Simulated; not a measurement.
# ZnIn2S4 (Fd-3m): the gap up the ladder of methods

What gap does each level of theory give for ZnIn2S4 (Fd-3m), and in what time?

Program: an electronic-structure code. Level of theory: density functionals, hybrids and G0W0, plane waves, PAW. Results are calculated unless marked as measured.

### Step 1. The structure

It takes space group Fd-3m (No. 227, cubic). Conventional cell: a = 10.590 Å, b = 10.590 Å, c = 10.590 Å, α = 90.00°, β = 90.00°, γ = 90.00°. Nearest to Zn lie 4 S at 2.37 Å. Nearest to In lie 6 S at 2.61 Å. S has 1 Zn at 2.37 Å and 3 In at 2.61 Å nearest. Farther neighbours and most contacts between anions are not listed.

Geometry: measured cell, ions relaxed with LDA. The runs that relaxed it are not among those shown. The default PAW set here is soft_2. Its files were made with PBE.

### Step 2. LDA on the 4×4×4 mesh

Levels along a band path and on the mesh show where this functional puts the band edges.

This step: DFT, LDA, plane waves, PAW.

input.yaml reads:

```yaml
crystal:
  lattice:
    - [0.0, 5.295, 5.295]
    - [5.295, 0.0, 5.295]
    - [5.295, 5.295, 0.0]
  atoms:
    - { symbol: Zn, position: [0.5, 0.5, 0.5] }
    - { symbol: Zn, position: [0.75, 0.75, 0.75] }
    - { symbol: In, position: [0.125, 0.125, 0.125] }
    - { symbol: In, position: [0.625, 0.125, 0.125] }
    - { symbol: In, position: [0.125, 0.125, 0.625] }
    - { symbol: In, position: [0.125, 0.625, 0.125] }
    - { symbol: S, position: [0.3710358026, 0.3710358026, 0.3710358026] }
    - { symbol: S, position: [0.3631074078, 0.8789641974, 0.8789641974] }
    - { symbol: S, position: [0.3710358026, 0.3710358026, 0.8868925922] }
    - { symbol: S, position: [0.8789641974, 0.3631074078, 0.8789641974] }
    - { symbol: S, position: [0.8868925922, 0.3710358026, 0.3710358026] }
    - { symbol: S, position: [0.8789641974, 0.8789641974, 0.8789641974] }
    - { symbol: S, position: [0.3710358026, 0.8868925922, 0.3710358026] }
    - { symbol: S, position: [0.8789641974, 0.8789641974, 0.3631074078] }
kpoints:
  mp_grid: { grid: [4, 4, 4] }
  band_path:
    path:
      - [[0.0, 0.0, 0.0], [0.5, 0.0, 0.5], [0.625, 0.25, 0.625]]
      - [[0.375, 0.375, 0.75], [0.0, 0.0, 0.0], [0.5, 0.5, 0.5], [0.5, 0.25, 0.75], [0.5, 0.0, 0.5]]
    npoints: 10
hamiltonian:
  xc: lda
scf:
  occupations: { method: fermi_dirac, width: 0.02 }
  n_extra_bands: 8
output:
  eigenvalues: true
```

On the command line:

```
$ dft run input.yaml --threads 16 --pin off --max-ram 82944MiB --backend cuda --events-out ev --progress --plain --runs-dir out --devices 1 --max-vram 78GiB
```

Numbers of over 12 decimals in the logs are rounded to 6 here.

The log of the run:

```text
scf.n_extra_bands = 8 over 62 filled bands (N_el = 124.0): the run solves 70 bands
GPUs: using 1 of 1 available (devices: 1).
Engine: dft, aarch64-unknown-linux-gnu
Pseudopotentials: kind: paw
Pseudopotential: Zn, paw, valence charge 12, recommended cutoff 420 eV (normal), Zn.paw
Pseudopotential: In, paw, valence charge 13, recommended cutoff 420 eV (normal), In.paw
Pseudopotential: S, paw, valence charge 6, recommended cutoff 420 eV (normal), S.paw
Functional definition: SPW92
  exchange = slater_x
  correlation = pw_c
device memory: the entry about to start is reckoned to put 14.5 GiB on a device that reports 154.3 GiB free (of which the cap on the GPU budget leaves the run 78.0 GiB)
GPU FFT provider: cuFFT
GPU libraries: cuBLAS 13.8.1, cuFFT 12.4.0, cuSOLVER 12.3.2
GPU matrix products: emulated (plane waves: as basis.precision tells), large ones in fixed point in workspaces of 1.00 GiB
Crystal: 14 atoms, lattice volume = 296.912 Å³
Basis set: ecut = 420 eV, 5817 PW (Γ)
Bands: 70, of which v1, the nominal top of the filled ones, is band 62 counted from 1 (61 counted from 0)
Symmetry: 48 space group operations
Space group: Fd-3m (ITA 227), of the structure as read, at distance tolerance 6.7e-5 Å
k-points: 8 of 64
Non-local potential: Zn, projectors of the file, l = 0: 2, l = 1: 2, l = 2: 3, l = 3: 1
Non-local potential: In, projectors of the file, l = 0: 2, l = 1: 2, l = 2: 2, l = 3: 2
Non-local potential: S, projectors of the file, l = 0: 2, l = 1: 2, l = 2: 2
PAW form: soft (Blöchl's): semilocal exchange-correlation on the pseudo side does not see the compensation charge
PAW frozen core: Zn, regenerated for the run's functional, and the local potential with it (the file was generated under x = pbe(κ = 0.804, μ = 0.219515), c = pbe(β = 0.066725))
PAW frozen core: In, regenerated for the run's functional, and the local potential with it (the file was generated under x = pbe(κ = 0.804, μ = 0.219515), c = pbe(β = 0.066725))
PAW frozen core: S, regenerated for the run's functional, and the local potential with it (the file was generated under x = pbe(κ = 0.804, μ = 0.219515), c = pbe(β = 0.066725))
PAW one-centre angular grid: Zn, 590 points (default); XC on 64 Gauss nodes
PAW one-centre angular grid: In, 590 points (default); XC on 64 Gauss nodes
PAW one-centre angular grid: S, 110 points (default); XC on 64 Gauss nodes
Initial density: superposition of atomic densities (neutral atoms: chi_scale 0, normalization atom), corrected by the library's trained network
Initial wavefunctions: pseudopotential atomic-orbital guess
GPU buffer pool allocated for 157464 grid points (all kernels)
GPU transforms: local potential and band sums: pruned to the plane-wave sphere, on 50×54×54
Functional: x = slater, c = lda
SCF iter   1: F=—  HF=-35286.513609 eV  |F-HF|=—  |Δ(HF+E_count)|=         —  Δρ=8.23e-3  dr2=1.73e-1  ethr=1.77e-3  ⟨swp⟩=8.5  Hψ=2370  notcnv=0
preconditioner: auto → Resta (q_TF=auto, 2.359 Å⁻¹)  ε∞=5.4  [insulator: Δε(μ)=1.035 eV  Ē_g=11.489 eV  σ=0.020 eV  W_gap=1.00  n_scr=58 (ndim 8)  ℏωp=24.0 eV  f_vac=0.023  D(μ)=0.00/eV (n_scr^D=0)  ε∞_Penn≈5.4]
SCF iter   2: F=—  HF=-35286.467536 eV  |F-HF|=—  |Δ(HF+E_count)|=   4.61e-2  Δρ=3.78e-3  dr2=3.73e-2  ethr=1.40e-4  ⟨swp⟩=3.0  Hψ=1184  notcnv=0  defer=21
SCF iter   3: F=—  HF=-35286.456986 eV  |F-HF|=—  |Δ(HF+E_count)|=   1.06e-2  Δρ=1.29e-3  dr2=2.77e-3  ethr=3.01e-5  ⟨swp⟩=3.4  Hψ=1072  notcnv=0  defer=26
SCF iter   4: F=—  HF=-35286.456010 eV  |F-HF|=—  |Δ(HF+E_count)|=   9.77e-4  Δρ=4.71e-4  dr2=4.85e-4  ethr=2.23e-6  ⟨swp⟩=2.0  Hψ=840  notcnv=0  defer=26
SCF iter   5: F=—  HF=-35286.455577 eV  |F-HF|=—  |Δ(HF+E_count)|=   4.33e-4  Δρ=1.33e-4  dr2=5.61e-5  ethr=3.91e-7  ⟨swp⟩=2.0  Hψ=763  notcnv=0  defer=26
SCF iter   6: F=—  HF=-35286.455821 eV  |F-HF|=—  |Δ(HF+E_count)|=   2.45e-4  Δρ=2.96e-5  dr2=2.84e-6  ethr=4.52e-8  ⟨swp⟩=2.0  Hψ=752  notcnv=0  defer=26
SCF iter   7: F=—  HF=-35286.455822 eV  |F-HF|=—  |Δ(HF+E_count)|=   8.13e-7  Δρ=5.07e-6  dr2=1.21e-7  ethr=2.29e-9  ⟨swp⟩=2.0  Hψ=802  notcnv=0  defer=26
SCF iter   8: F=-35286.455822 eV  HF=-35286.455822 eV  |F-HF|=3.57e-9  |Δ(HF+E_count)|=   3.17e-8  Δρ=1.63e-6  dr2=1.21e-8  ethr=8.06e-11  ⟨swp⟩=7.8  Hψ=1608  notcnv=0
SCF 1 converged in 8 iterations: F = -35286.455822 eV  dr2 = 1.21e-8
[...]
device memory: the entry about to start is reckoned to put 11.7 GiB on a device that reports 154.2 GiB free (of which the cap on the GPU budget leaves the run 78.0 GiB)
NSCF: frozen V_eff on 62 k-points, pencils in batches of 32, up to order 308
SCF converged after 8 iterations
Free energy (F): -35286.455822 eV
Harris-Foulkes:  -35286.455822 eV  (|F-HF|=3.57e-9)
Internal energy: -35286.455822 eV  (E = F + TS)
E sigma→0 (E₀):  -35286.455822 eV
Fermi energy:    7.041037 eV
--- Per-component energies (eV) ---
  E_band       = -172.240424
  E_kinetic    = 2100.255822
  E_local      = -9929.913839  (includes V_loc(G=0)·N_el)
  E_nonlocal   = 2959.161955
  E_hartree    = 3991.818754
  E_xc         = -1891.008303
  E_vxc        = -1208.995519  (∫ρ·V_xc dr)
  E_paw        = -24139.640571  (= ΣΔE_a)
  E_vpaw       = -2076.393104  (= ΣTr[D̂ρ^β])
  E_aug_tail   = -0.000598  (compensation charges beyond the density's cutoff)
  E_ewald      = -8382.607052
  E_core_change = 5.478008  (= ΣΔE_core)
  E_smearing   = -0.000000  (= −TS)
  E_closure    = -0.000000  (closes the sum)
  Σ components = -35286.455822   (vs F -35286.455822, Δ=0.00e0)
--- Band table (eV; the first three rows and the last of 8) ---
  k-point 0: bands = [... 58 lower, 6.3387, 6.3511, 6.3511, 6.3511, 7.5690, 7.9866, 7.9866, 7.9866, ... 4 higher]
  k-point 1: bands = [... 58 lower, 6.0283, 6.1598, 6.3954, 6.3954, 8.3457, 8.5489, 8.5489, 8.8079, ... 4 higher]
  k-point 2: bands = [... 58 lower, 5.9792, 5.9792, 6.4213, 6.4213, 8.8346, 9.2396, 9.2396, 9.5654, ... 4 higher]
  k-point 7: bands = [... 58 lower, 5.6012, 5.6012, 6.1788, 6.1788, 9.7391, 9.7391, 9.9122, 9.9122, ... 4 higher]
```

Elapsed: 2 s, on 1 × NVIDIA GB200 (shared by 2 runs) with 16 threads of Arm Neoverse V2, shared host; peak memory 1.1 GiB; 5 s of CPU time.

In the SCF lines HF is the Harris–Foulkes energy and dr2 the Hartree energy of the density residual, in eV; the loop may stop once dr2 is under the threshold and the program's other checks hold. Hψ counts applications of the Hamiltonian.

This step gave:

* filled bands: 62
* gap: 1.109 eV
* valence top at: k = (0.300, 0.300, 0.600)
* conduction bottom at: Γ
* least direct gap: 1.218 eV

Over mesh and path the gap is 1.109 eV, from k = (0.300, 0.300, 0.600) to k = Γ. The least direct gap found is 1.218 eV, at k = Γ. On the 4×4×4 mesh alone the same run gives 1.112 eV, so that mesh misses an edge of LDA: 1.112 − 1.109 = +0.003 eV.

### Step 3. LDA+SOC on the 4×4×4 mesh

This run has two-component orbitals with spin-orbit coupling.

This step: DFT, LDA with spin-orbit coupling, plane waves, PAW.

Changes to input.yaml since step 2:

```diff
@@ -24,5 +24,10 @@
     path:
-      - [[0.0, 0.0, 0.0], [0.5, 0.0, 0.5], [0.625, 0.25, 0.625]]
-      - [[0.375, 0.375, 0.75], [0.0, 0.0, 0.0], [0.5, 0.5, 0.5], [0.5, 0.25, 0.75], [0.5, 0.0, 0.5]]
-    npoints: 10
+      - [0.0, 0.0, 0.0]
+      - [0.5, 0.0, 0.5]
+      - [0.625, 0.25, 0.625]
+      - [0.375, 0.375, 0.75]
+      - [0.5, 0.5, 0.5]
+      - [0.5, 0.25, 0.75]
+      - [0.3, 0.3, 0.6]
+    npoints: 1
 hamiltonian:
@@ -31,3 +36,6 @@
   occupations: { method: fermi_dirac, width: 0.02 }
-  n_extra_bands: 8
+  n_extra_bands: 16
+magnetization:
+  noncollinear: true
+  spin_orbit: true
 output:
```

The log of the run:

```text
[...]
GPUs: using 1 of 1 available (devices: 1).
[...]
non-collinear run that drives no moment, with spin-orbit: no starting moment large enough to seed its density (crystal.atoms[].spin), no starting occupations that ask for one, no magnetisation constraint and no magnetic field, so the semilocal B_xc is pinned to zero
[...]
Crystal: 14 atoms, lattice volume = 296.912 Å³
Basis set: ecut = 420 eV, 5817 PW (Γ)
Bands: 140, of which v1, the nominal top of the filled ones, is band 124 counted from 1 (123 counted from 0)
Symmetry: 48 space group operations + 48 with time reversal
[...]
k-points: 8 of 64
Projection manifold: j_resolved (fully-relativistic pseudo-atomic orbitals)
[...]
SCF iter   1: F=—  HF=-35294.849087 eV  |F-HF|=—  |Δ(HF+E_count)|=         —  Δρ=3.38e-2  dr2=2.75e0  dr2_m=0.00e0 (ungated)  ethr=3.10e-3  |M|=0.00e0 ∫|m|=0.00e0 μB  |m|>n=0.0e0 m-floor=0.0e0 τ_xc=0.0e0  β_m=0.30  ⟨swp⟩=7.4  Hψ=2841  notcnv=0
[...]
spin=Noncollinear: Resta preconditioning applied to the charge; magnetization (m_x, m_y, m_z) channels mix plain (no charge-response kernel on spin).
SCF iter   2: F=—  HF=-35294.369465 eV  |F-HF|=—  |Δ(HF+E_count)|=   4.80e-1  Δρ=2.27e-2  dr2=1.28e0  dr2_m=0.00e0 (ungated)  ethr=2.22e-3  |M|=0.00e0 ∫|m|=0.00e0 μB  |m|>n=0.0e0 m-floor=0.0e0 τ_xc=0.0e0  β_m=0.60  ⟨swp⟩=1.0  Hψ=664  notcnv=0  defer=10
[...]
SCF iter   4: F=—  HF=-35293.977175 eV  |F-HF|=—  |Δ(HF+E_count)|=   4.28e-2  Δρ=2.41e-3  dr2=1.55e-2  dr2_m=0.00e0 (ungated)  ethr=7.50e-5  |M|=0.00e0 ∫|m|=0.00e0 μB  |m|>n=0.0e0 m-floor=0.0e0 τ_xc=0.0e0  β_m=0.69  ⟨swp⟩=2.1  Hψ=971  notcnv=0  defer=60
[...]
SCF 1 converged in 9 iterations: F = -35293.976804 eV  dr2 = 7.03e-8
[...]
SCF converged after 9 iterations
[...]
```

The job ended after 2 s (1 × NVIDIA GB200 (shared by 2 runs) with 16 threads; peak memory 1.5 GiB).

This step gave:

| Item | Value |
| --- | --- |
| gap | 1.111 eV |
| valence top at | k = (0.300, 0.300, 0.600) |
| conduction bottom at | Γ |
| least direct gap | 1.200 eV |

Over mesh and listed points the gap is 1.111 eV, from k = (0.300, 0.300, 0.600) to k = Γ. The least direct gap found is 1.200 eV, at k = Γ. On the 4×4×4 mesh alone the same run gives 1.113 eV, so that mesh misses an edge of LDA+SOC: 1.113 − 1.111 = +0.002 eV. LDA+SOC against LDA: 1.111 − 1.109 = +0.002 eV, with the same mesh, set of files (read in its fully relativistic form for the spin-orbit run) and cutoff, and both edges at the same k points. The spin-orbit run sees mesh and listed points alone, so its gap is an upper bound: the coupling can move an edge off these points, and the change over the zone, its sign included where it is small, is not known.

### Step 4. HSE06 on the 2×2×2 mesh

HSE06 mixes in a quarter of exact exchange at short range.

This step: DFT, HSE06, plane waves, PAW.

Changes to input.yaml since step 3:

```diff
@@ -21,3 +21,3 @@
 kpoints:
-  mp_grid: { grid: [4, 4, 4] }
+  mp_grid: { grid: [2, 2, 2] }
   band_path:
@@ -33,9 +33,6 @@
 hamiltonian:
-  xc: lda
+  xc: hse06
 scf:
-  occupations: { method: fermi_dirac, width: 0.02 }
-  n_extra_bands: 16
-magnetization:
-  noncollinear: true
-  spin_orbit: true
+  occupations: { method: fixed }
+  n_extra_bands: 8
 output:
```

The log of the run:

```text
[...]
GPUs: using 1 of 1 available (devices: 1).
[...]
davidson cushion auto → on  (no smearing: the cushion is to keep the highest requested band from converging to the state above it; pin scf.eigensolver.cushion to override)
[...]
Crystal: 14 atoms, lattice volume = 296.912 Å³
Basis set: ecut = 420 eV, 5817 PW (Γ)
Bands: 70, of which v1, the nominal top of the filled ones, is band 62 counted from 1 (61 counted from 0)
[...]
Free energy (F): -36275.092504 eV
Frozen-core exchange: fock
[...]
Internal energy: -36275.092504 eV  (E = F + TS)
E sigma→0 (E₀):  -36275.092504 eV
Fermi energy:    6.039820 eV
[...]
--- Band table (eV) ---
  k-point 0: bands = [... 58 lower, 5.9358, 5.9671, 5.9671, 5.9671, 8.5634, 8.7430]
  k-point 1: bands = [... 58 lower, 5.5845, 5.5845, 6.0398, 6.0398, 9.7226, 10.0895]
  k-point 2: bands = [... 58 lower, 5.5023, 5.5023, 5.9182, 5.9182, 10.4798, 10.4798]
```

Elapsed: 6 s, on 1 × NVIDIA GB200 (shared by 2 runs) with 16 threads; peak memory 1.5 GiB.

This step gave:

```yaml
gap: 2.480 eV
valence_top_at: k = (0.300, 0.300, 0.600)
conduction_bottom_at: Γ
least_direct_gap: 2.596 eV
exact_exchange_fraction: 0.25
```

Over mesh and listed points the gap is 2.480 eV, from k = (0.300, 0.300, 0.600) to k = Γ. The least direct gap found is 2.596 eV, at k = Γ. On the 2×2×2 mesh alone the same run gives 2.524 eV, so that mesh misses an edge of HSE06: 2.524 − 2.480 = +0.044 eV. HSE06 against LDA: 2.480 − 1.109 = +1.371 eV. The runs also differ in mesh (4×4×4 and 2×2×2), so how much of this comes from the functional alone is not known.

### Step 5. HSE06+SOC on the 2×2×2 mesh

This step: DFT, HSE06 with spin-orbit coupling, plane waves, PAW.

Changes to input.yaml since step 4:

```diff
@@ -36,3 +36,6 @@
   occupations: { method: fixed }
-  n_extra_bands: 8
+  n_extra_bands: 16
+magnetization:
+  noncollinear: true
+  spin_orbit: true
 output:
```

The log of the run:

```text
[...]
GPUs: using 1 of 1 available (devices: 1).
[...]
Crystal: 14 atoms, lattice volume = 296.912 Å³
Basis set: ecut = 420 eV, 5817 PW (Γ)
Bands: 140, of which v1, the nominal top of the filled ones, is band 124 counted from 1 (123 counted from 0)
Symmetry: 48 space group operations + 48 with time reversal
[...]
k-points: 3 of 8
Projection manifold: j_resolved (fully-relativistic pseudo-atomic orbitals)
[...]
hybrid outer 1: dexx = +6.393e-2 eV, tail = 2.40e-4 eV
[...]
SCF 3 converged in 4 iterations: F = -36265.890823 eV  dr2 = 6.30e-8
[...]
Internal energy: -36265.890823 eV  (E = F + TS)
E sigma→0 (E₀):  -36265.890823 eV
Fermi energy:    6.064893 eV
[...]
--- Band table (eV) ---
[...]
```

Wall time 31 s (1 × NVIDIA GB200 (shared by 2 runs) with 16 threads); peak memory 2.7 GiB.

Numbers from this step:

```yaml
gap: 2.479 eV
valence_top_at: k = (0.300, 0.300, 0.600)
conduction_bottom_at: Γ
least_direct_gap: 2.576 eV
exact_exchange_fraction: 0.25
```

Over mesh and listed points the gap is 2.479 eV, from k = (0.300, 0.300, 0.600) to k = Γ. The least direct gap found is 2.576 eV, at k = Γ. On the 2×2×2 mesh alone the same run gives 2.499 eV, so that mesh misses an edge of HSE06+SOC: 2.499 − 2.479 = +0.020 eV. HSE06+SOC against HSE06: 2.479 − 2.480 = −0.001 eV, with the same mesh, set of files (read in its fully relativistic form for the spin-orbit run) and cutoff, and both edges at the same k points. The spin-orbit run sees mesh and listed points alone, so its gap is an upper bound: the coupling can move an edge off these points, and the change over the zone, its sign included where it is small, is not known.

### Step 6. G0W0@LDA, 4×4×4 mesh, 2991 empty bands, screening to 270 eV, hard PAW files

G0W0 replaces the xc potential by a self-energy built once from the orbitals of the start. Levels are corrected in the window of bands that the input names, at points of the mesh.

This step: G0W0 on LDA, plane waves, PAW.

Changes to input.yaml since step 5:

```diff
@@ -21,22 +21,13 @@
 kpoints:
-  mp_grid: { grid: [2, 2, 2] }
-  band_path:
-    path:
-      - [0.0, 0.0, 0.0]
-      - [0.5, 0.0, 0.5]
-      - [0.625, 0.25, 0.625]
-      - [0.375, 0.375, 0.75]
-      - [0.5, 0.5, 0.5]
-      - [0.5, 0.25, 0.75]
-      - [0.3, 0.3, 0.6]
-    npoints: 1
+  mp_grid: { grid: [4, 4, 4] }
 hamiltonian:
-  xc: hse06
+  xc: lda
+  pseudopotentials: { kind: paw, source: dft }
 scf:
   occupations: { method: fixed }
-  n_extra_bands: 16
-magnetization:
-  noncollinear: true
-  spin_orbit: true
-output:
-  eigenvalues: true
+gw:
+  n_empty_bands: 2991
+  ecut_chi: 270.0
+  qp_bands: [v4, c4]
+  qp_kpoints: band_edges
+  screening: { model: contour_deformation }
```

The log of the run:

```text
GPUs: using 1 of 1 available (devices: 1).
[...]
Crystal: 14 atoms, lattice volume = 296.912 Å³
Basis set: ecut = 710 eV, 12675 PW (Γ)
Bands: 104, of which v1, the nominal top of the filled ones, is band 86 counted from 1 (85 counted from 0)
Symmetry: 48 space group operations
[...]
k-points: 8 of 64
[...]
1    88      9.5515   -10.0692    -3.8497   -14.2744  0.7824     9.9085     9.9070  root
     1    89      9.5515   -10.0692    -3.8497   -14.2744  0.7824     9.9085     9.9070  root
[...]
7    87     10.7420   -10.9303    -4.3668   -15.7155  0.7644    11.1634    11.1604  root
     7    88     10.7420   -10.9303    -4.3668   -15.7155  0.7644    11.1634    11.1604  root
     7    89     10.9149   -11.4359    -4.4233   -16.2961  0.7657    11.3552    11.3518  root
     7    90     10.9149   -11.4359    -4.4233   -16.2961  0.7657    11.3552    11.3518  root
[key lines of the parts left out:]
SCF converged after 9 iterations
```

Wall time 6.4 min (1 × NVIDIA GB200 (shared by 2 runs) with 16 threads); peak memory 22 GiB; 13 min of CPU time.

Numbers from this step:

- bands summed: 3077
- RPA ε∞ on this mesh (eigenvalues): 7.854, 7.854, 7.854
- plane waves in the screening matrix: 2975
- G0W0 gap over the corrected points: 2.193 eV
- k of the valence top: 0, 0.25, -0.25
- k of the conduction bottom: 0, 0, 0
- starting gap on the mesh: 1.113 eV
- Z at the valence top: 0.7460
- Z at the conduction bottom: 0.7895
- least direct G0W0 gap over the corrected points: 2.308 eV

Over all 8 irreducible mesh points the G0W0 gap is 2.193 eV, from k = (0.000, 0.250, -0.250) to k = Γ. The LDA gap of this run on the mesh is 1.113 eV. The two states that bound the G0W0 gap lie that far apart at the start, so the correction of the gap is 2.193 − 1.113 = +1.080 eV.

(Continued in part 2 of 2.)

[Paths, hosts, dates, memory and timing lines, banners, echoed tables and standing remarks are left out of the program output.]

[Logs are printed without paths, hosts, clocks, repeated set-up lines and the standing remarks that a program may print on its own settings, such as how far it seeks lower states.]

[Runs of the session that timed out or met a known fault of the program may be left out.]

[Cells called generated may have been cut or substituted from an entry of the Crystallography Open Database or the Materials Project.]

[Hosts, paths, dates, database ids (printed as entryN), source tags and the programs' standing remarks are cut or masked in the printed files.]

[Where an RPA ε∞ is given, it is that of the G0W0 mesh and is not shown converged in it. Names of k-points follow the symmetry that the program found, which can be lower than the space group named. Band edges on a path are those of the sampled points; other points can move an edge, and change direct to indirect where valleys lie close.]

[Hybrid gaps are those of their k-mesh and are not shown converged in it.]
